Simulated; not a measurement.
**ZrS2 (P-3m1): thermal expansion from first principles**

Aim: the lattice, expansion, heat capacity and bulk modulus of ZrS2 as it warms. The starting cell is a computed one from a database.

Calculated with an electronic-structure code; DFT LDA, scalar-relativistic, plane waves, PAW; PAW set soft_1.

This is a report of a sequence of runs, with most program output left out.

## (1) Starting point

Symmetry: P-3m1, No. 164, trigonal system. The conventional cell has a = 3.691 Å, b = 3.691 Å, c = 6.041 Å, α = 90.00°, β = 90.00°, γ = 120.00°. Zr has 6 S at 2.57 Å nearest. S has 3 Zr at 2.57 Å nearest. Farther neighbours and most contacts between anions are not listed.

## (2) A first coarse run

Before spending time, one coarse run tells the gap and the pressure of the starting cell.

input.yaml

```yaml
crystal:
  lattice:
    - [3.6913825498, 0.0, 0.0]
    - [-1.8456912749, 3.1968310632, 0.0]
    - [0.0, 0.0, 6.04107701]
  atoms:
    - { symbol: Zr, position: [0.0, 0.0, 0.0] }
    - { symbol: S, position: [0.66666667, 0.33333333, 0.76209003] }
    - { symbol: S, position: [0.33333333, 0.66666667, 0.23790997] }
kpoints:
  mp_grid: { grid: [6, 6, 4] }
hamiltonian:
  xc: lda
  pseudopotentials: { kind: paw, paw: { folder: soft_1 }, xc_functional: pbe }
scf:
  occupations: { method: gaussian, width: 0.1 }
  lower_state_search: "off"
output:
  forces: true
  stress: true
  eigenvalues: true
```

Launch:

```bash
dft run input.yaml --threads 18 --pin off --max-ram 92160MiB --backend cuda --events-out ev --progress --plain --runs-dir out --max-vram 78GiB
```

It took 0.86 s on 1 × NVIDIA GB200 with 18 threads of Arm Neoverse V2, shared host; peak memory 1.1 GiB.

This step gave:

| Property | Result |
| --- | --- |
| pressure | -4.475 GPa |
| gap on the k-mesh | 0.9498 eV |
| volume per atom | 23.76 Å³/atom |

Force by atom:

```tsv
atom	x (eV/Å)	y (eV/Å)	z (eV/Å)	size
Zr1	0.000	0.000	0.000	0.000
S2	0.000	0.000	0.305	0.305
S3	0.000	0.000	-0.305	0.305
```

The start is under -4.5 GPa at this level and looks like an insulator or semiconductor on this mesh.

## (3) Finding the static equilibrium

Phonons are second derivatives about a minimum, so cell and atoms are relaxed first, inside the symmetry of the start.

input.yaml, the sections that differ from step 2:

```yaml
kpoints:
  mp_grid: { grid: [9, 9, 6] }
scf:
  occupations: { method: gaussian, width: 0.02 }
  lower_state_search: "off"
relax:
  adjacent_minimum: "off"
  f_tol: 0.005
  max_steps: 80
  cell: { stress_tol: 0.05 }
# crystal, hamiltonian, output: as in step 2
```

Elapsed: 3.9 s, on 1 × NVIDIA GB200 with 18 threads; peak memory 1.2 GiB.

Step by step:

```tsv
step	energy less that of the first step (eV)	largest force component (eV/Å)	pressure (GPa)	volume (Å³)
1	0.0000	0.2960	-4.53	71.29
2	-0.0407	0.1360	3.13	62.20
3	-0.0816	0.0180	-0.33	64.49
4	-0.0851	0.0181	-0.04	63.22
5	-0.0851	0.0006	0.00	63.33
6*	-0.0841	0.0006	-0.01	63.33
```

Relaxation steps marked * repeat the geometry before them on a plane-wave basis chosen anew for their cell, so energy and pressure can jump there.

Forces are held to the 12 operations that the run works with; a distortion that breaks them can't arise in this run.

```tsv
conventional cell, symmetrised	before	after	change
a (Å)	3.691	3.596	-2.6 %
b (Å)	3.691	3.596	-2.6 %
c (Å)	6.041	5.655	-6.4 %
volume (Å³/atom)	23.76	21.11	-11.2 %
```

The atoms that moved most (Å, as changes of fractional coordinates times the final cell):

```tsv
atom	dx	dy	dz	length
S2	0.000	0.000	-0.106	0.106
S3	0.000	0.000	0.106	0.106
```

The relaxed structure:

```cif
data_structure
_symmetry_space_group_name_H-M 'P 1'
_symmetry_Int_Tables_number 1
_cell_length_a 3.5962
_cell_length_b 3.5962
_cell_length_c 5.6548
_cell_angle_alpha 90.000
_cell_angle_beta 90.000
_cell_angle_gamma 120.000
_cell_volume 63.33
loop_
_atom_site_label
_atom_site_type_symbol
_atom_site_fract_x
_atom_site_fract_y
_atom_site_fract_z
_atom_site_occupancy
Zr1 Zr 0.00000 0.00000 0.00000 1
S2 S 0.66667 0.33333 0.74332 1
S3 S 0.33333 0.66667 0.25668 1
```

Numbers from this step:

```yaml
pressure: -0.007614 GPa
gap_on_the_k_mesh: 0.5141 eV
volume_per_atom: 21.11 Å³/atom
```

The relaxation ends with a largest force component of 5.5e-4 eV/Å and a pressure of -0.01 GPa.

## (4) A second relaxation

The relaxation is run once more from where the first one ended, as the script does after a large change of volume or of the gap, with mesh and occupations reviewed.

input.yaml, the sections that differ from step 3:

```yaml
crystal:
  lattice:
    - [3.5961868324, 0.0, 0.0]
    - [-1.7980934162, 3.1143891536, 0.0]
    - [0.0, 0.0, 5.6547584052]
  atoms:
    - { symbol: Zr, position: [0.0, 0.0, 0.0] }
    - { symbol: S, position: [0.6666666667, 0.3333333333, 0.7433221021] }
    - { symbol: S, position: [0.3333333333, 0.6666666667, 0.2566778979] }
kpoints:
  mp_grid: { grid: [12, 12, 6] }
# hamiltonian, scf, output, relax: as in step 3
```

Run time: 1.8 s. Hardware: 1 × NVIDIA GB200 with 18 threads; peak memory 1.1 GiB; 5.6 s of CPU time.

Little changed from the start: no atom moved by 0.005 Å and no cell edge by 0.1 %.

This step gave:

```
pressure          : -0.01746 GPa
gap on the k-mesh : 0.4695 eV
```

## (5) Tight relaxation

The relaxation is repeated with tighter thresholds on force and stress, since phonons are sensitive to what is left; a change of mesh or smearing in the input moves the cell too.

Edit input.yaml of step 4 so:

```diff
@@ -15,3 +15,3 @@
 scf:
-  occupations: { method: gaussian, width: 0.02 }
+  occupations: { method: fixed }
   lower_state_search: "off"
@@ -23,4 +23,4 @@
   adjacent_minimum: "off"
-  f_tol: 0.005
-  max_steps: 80
-  cell: { stress_tol: 0.05 }
+  f_tol: 0.001
+  max_steps: 60
+  cell: { stress_tol: 0.01 }
```

Run time: 2.9 s. Hardware: 1 × NVIDIA GB200 with 18 threads; peak memory 1.1 GiB.

Little changed from the start: no atom moved by 0.005 Å and no cell edge by 0.1 %.

Numbers from this step:

| Item | Value |
| --- | --- |
| pressure | 9.69e-4 GPa |
| gap on the k-mesh | 0.4657 eV |
| volume per atom | 21.10 Å³/atom |

The residual pressure is 9.7e-4 GPa, small enough for phonons.

## (6) The quasi-harmonic study

Thermal expansion follows from how the free energy of the vibrations (and of the electrons in a metal) changes with strain, so the program makes strained cells, their phonons and a fit in one run.

input.yaml, the sections that differ from step 5:

```yaml
crystal:
  lattice:
    - [3.5954995104, 0.0, 0.0]
    - [-1.7977497552, 3.1137939153, 0.0]
    - [0.0, 0.0, 5.6534620303]
  atoms:
    - { symbol: Zr, position: [0.0, 0.0, 0.0] }
    - { symbol: S, position: [0.6666666667, 0.3333333333, 0.7431865134] }
    - { symbol: S, position: [0.3333333333, 0.6666666667, 0.2568134866] }
output:
  eigenvalues: true
phonons:
  method: dfpt
  qmesh: [3, 3, 2]
  temperatures: { t_max: 800.0, t_step: 50 }
  thermal_expansion: {}
# kpoints, hamiltonian, scf: as in step 5
# relax: removed
```

Run time: 2.3 min. Hardware: 1 × NVIDIA GB200 with 18 threads; peak memory 2.5 GiB.

Numbers from this step:

```yaml
pressure: -0.001380 GPa
gap_on_the_k_mesh: 0.4656 eV
volume_expansion_coefficient_at_298_k: 41.28 1e-6/K
c_p_at_298_k: 22.75 J/mol-atom/K
entropy_at_298_k: 28.33 J/mol-atom/K
isothermal_bulk_modulus_at_298_k: 31.26 GPa
grueneisen_parameter_at_298_k: 0.7373
volume_at_298_k: 21.39 Å³/atom
principal_linear_expansion_coefficients_at_298_k: 11.22, 11.22, 18.85 1e-6/K
```

Strained cells of the study; zero-point energy where phonons were solved; the pressures are stresses at a fixed cutoff and can carry an offset from the finite basis. Expansion cells, by row:

```tsv
cell	|a| (Å)	|b| (Å)	|c| (Å)	V (Å³/atom)	E - E_lowest (meV/atom)	pressure, compression positive (GPa)	gap (eV)	zero-point energy (meV/atom)
1	3.595	3.595	5.653	21.1	0	-0.017	0.4656	-
2	3.624	3.624	5.699	21.61	1.718	-1.069	0.5859	-
3	3.567	3.567	5.609	20.6	1.784	1.159	0.3395	-
4	3.578	3.578	5.709	21.1	0.734	0.372	0.4825	-
5	3.613	3.613	5.598	21.1	0.729	-0.375	0.4522	-
6	3.596	3.596	5.655	21.11	0.001	-0.028	0.468	40.64
7	3.614	3.614	5.684	21.42	0.699	-0.698	0.5439	40.19
8	3.587	3.587	5.683	21.11	0.191	0.164	0.4761	40.75
9	3.608	3.608	5.698	21.41	0.484	-0.553	0.5442	40.28
10	3.62	3.62	5.74	21.71	1.831	-1.031	0.6187	39.95
11	3.632	3.632	5.783	22.02	3.968	-1.468	0.6818	39.62
12	3.644	3.644	5.826	22.33	6.831	-1.867	0.7437	39.31
13	3.633	3.633	5.722	21.8	2.974	-1.375	0.6301	39.71
14	3.631	3.631	5.845	22.24	5.373	-1.527	0.7305	39.55
15	3.56	3.56	5.599	20.48	2.768	1.462	0.3093	-
16	3.578	3.578	5.627	20.79	0.672	0.691	0.3898	-
17	3.663	3.663	5.895	22.83	12.63	-2.424	0.8381	-
18	3.594	3.594	5.777	21.54	1.284	-0.321	0.5887	-
19	3.646	3.646	5.704	21.88	4.687	-1.711	0.6419	-
```

Quasi-harmonic; a, b, c are the run's own cell vectors. Expansion, by row:

```tsv
T (K)	a (Å)	b (Å)	c (Å)	alpha (deg)	beta (deg)	gamma (deg)	cell volume (Å³/cell)	alpha_a (1e-6/K)	alpha_b (1e-6/K)	alpha_c (1e-6/K)	alpha_V (1e-6/K)	C_P (J/mol-atom/K)	C_V (J/mol-atom/K)	S (J/mol-atom/K)	B_T (GPa)	B_S (GPa)	Grueneisen	extrapolation	fit error (1e-6/K)
0	3.601	3.601	5.663	90	90	120	63.6	0	0	0	0	0	0	0	33.45	33.45	-	0	0
50	3.602	3.602	5.664	90	90	120	63.63	3	3	10.84	16.84	4.793	4.787	2.683	33.29	33.33	1.496	0	0.14
100	3.602	3.602	5.668	90	90	120	63.7	6.58	6.58	14.88	28.04	12.19	12.15	8.296	32.93	33.02	0.971	0	0.21
150	3.604	3.604	5.672	90	90	120	63.8	8.79	8.79	16.86	34.44	17.32	17.24	14.3	32.52	32.66	0.832	0	0.26
200	3.606	3.606	5.677	90	90	120	63.92	10.02	10.02	17.9	37.94	20.16	20.04	19.72	32.1	32.29	0.78	0	0.3
250	3.607	3.607	5.682	90	90	120	64.04	10.75	10.75	18.49	39.99	21.78	21.62	24.41	31.67	31.91	0.753	0	0.33
298.1	3.609	3.609	5.688	90	90	120	64.17	11.22	11.22	18.85	41.28	22.75	22.54	28.33	31.26	31.54	0.737	0	0.37
300	3.609	3.609	5.688	90	90	120	64.17	11.23	11.23	18.86	41.32	22.78	22.57	28.47	31.24	31.53	0.737	0	0.37
350	3.611	3.611	5.693	90	90	120	64.31	11.58	11.58	19.1	42.26	23.43	23.18	32.03	30.82	31.15	0.725	0	0.41
400	3.614	3.614	5.699	90	90	120	64.44	11.86	11.86	19.26	42.97	23.89	23.6	35.2	30.39	30.77	0.716	0	0.44
450	3.616	3.616	5.704	90	90	120	64.58	12.08	12.08	19.37	43.54	24.23	23.9	38.03	29.97	30.39	0.708	0	0.47
500	3.618	3.618	5.71	90	90	120	64.72	12.28	12.28	19.44	44.01	24.49	24.12	40.6	29.56	30.01	0.701	0	0.5
550	3.62	3.62	5.715	90	90	120	64.87	12.47	12.47	19.48	44.41	24.7	24.29	42.94	29.14	29.64	0.694	0	0.52
600	3.622	3.622	5.721	90	90	120	65.01	12.64	12.64	19.49	44.77	24.87	24.42	45.1	28.73	29.26	0.687	0	0.55
650	3.625	3.625	5.726	90	90	120	65.16	12.8	12.8	19.49	45.09	25.02	24.53	47.09	28.33	28.89	0.681	0	0.57
700	3.627	3.627	5.732	90	90	120	65.31	12.96	12.96	19.46	45.38	25.16	24.63	48.95	27.93	28.52	0.675	0	0.61
750	3.629	3.629	5.737	90	90	120	65.46	13.11	13.11	19.42	45.64	25.28	24.71	50.69	27.53	28.16	0.668	0	0.67
800	3.632	3.632	5.743	90	90	120	65.61	13.26	13.26	19.36	45.89	25.39	24.79	52.33	27.14	27.8	0.662	0	0.76
```

Expansion coefficient against temperature; values in 1e-6/K:

```tsv
temperature (K)	volume	principal 1	principal 3
0	0	0	0
50	16.8	3	10.8
100	28.0	6.58	14.9
150	34.4	8.79	16.9
200	37.9	10.0	17.9
250	40.0	10.8	18.5
298	41.3	11.2	18.9
300	41.3	11.2	18.9
350	42.3	11.6	19.1
400	43.0	11.9	19.3
450	43.5	12.1	19.4
500	44.0	12.3	19.4
550	44.4	12.5	19.5
600	44.8	12.6	19.5
650	45.1	12.8	19.5
700	45.4	13.0	19.5
750	45.6	13.1	19.4
800	45.9	13.3	19.4
```

At 298 K the volume expansion is 41.3 × 10⁻⁶/K and B_T is 31.3 GPa. The program raised the cutoff to 487.2 eV by itself: with no cutoff typed, the study takes about 1.16 times the default for its relaxations and scales it with the volume for the phonons.

## (7) Outcome

```yaml
settings_of_these_figures: LDA, 487.2 eV, k 12×12×6, q 3×3×2
volume_expansion_coefficient_at_298_k: 41.28 1e-6/K
c_p_at_298_k: 22.75 J/mol-atom/K
entropy_at_298_k: 28.33 J/mol-atom/K
isothermal_bulk_modulus_at_298_k: 31.26 GPa
grueneisen_parameter_at_298_k: 0.7373
volume_at_298_k: 21.39 Å³/atom
principal_linear_expansion_coefficients_at_298_k: 11.22, 11.22, 18.85 1e-6/K
```

**Reading.** Near room temperature ZrS2 expands by 41.3 × 10⁻⁶/K in volume by LDA, with C_P = 22.7 J/(mol K) per mole of atoms and B_T = 31.3 GPa. The expansion is anisotropic: the principal values at 298 K run from 11.2 to 18.9 × 10⁻⁶/K. C_P at room temperature is 91 % of the classical 3R an atom, so the stiffest modes are still partly frozen out. The interpolation has no quadrupole term, so branches near the zone centre are less sure, since this crystal has sites that are not centres of inversion. The PAW files were made for PBE and are used here under another functional, for which the program regenerates the frozen cores.

[Logs are printed without paths, hosts, clocks, repeated set-up lines and the standing remarks that a program may print on its own settings, such as how far it seeks lower states.]

[Hosts, paths, dates, database ids (printed as entryN), source tags and the programs' standing remarks are cut or masked in the printed files.]

[A step with changed settings may run another functional than the one named; its input shows which.]
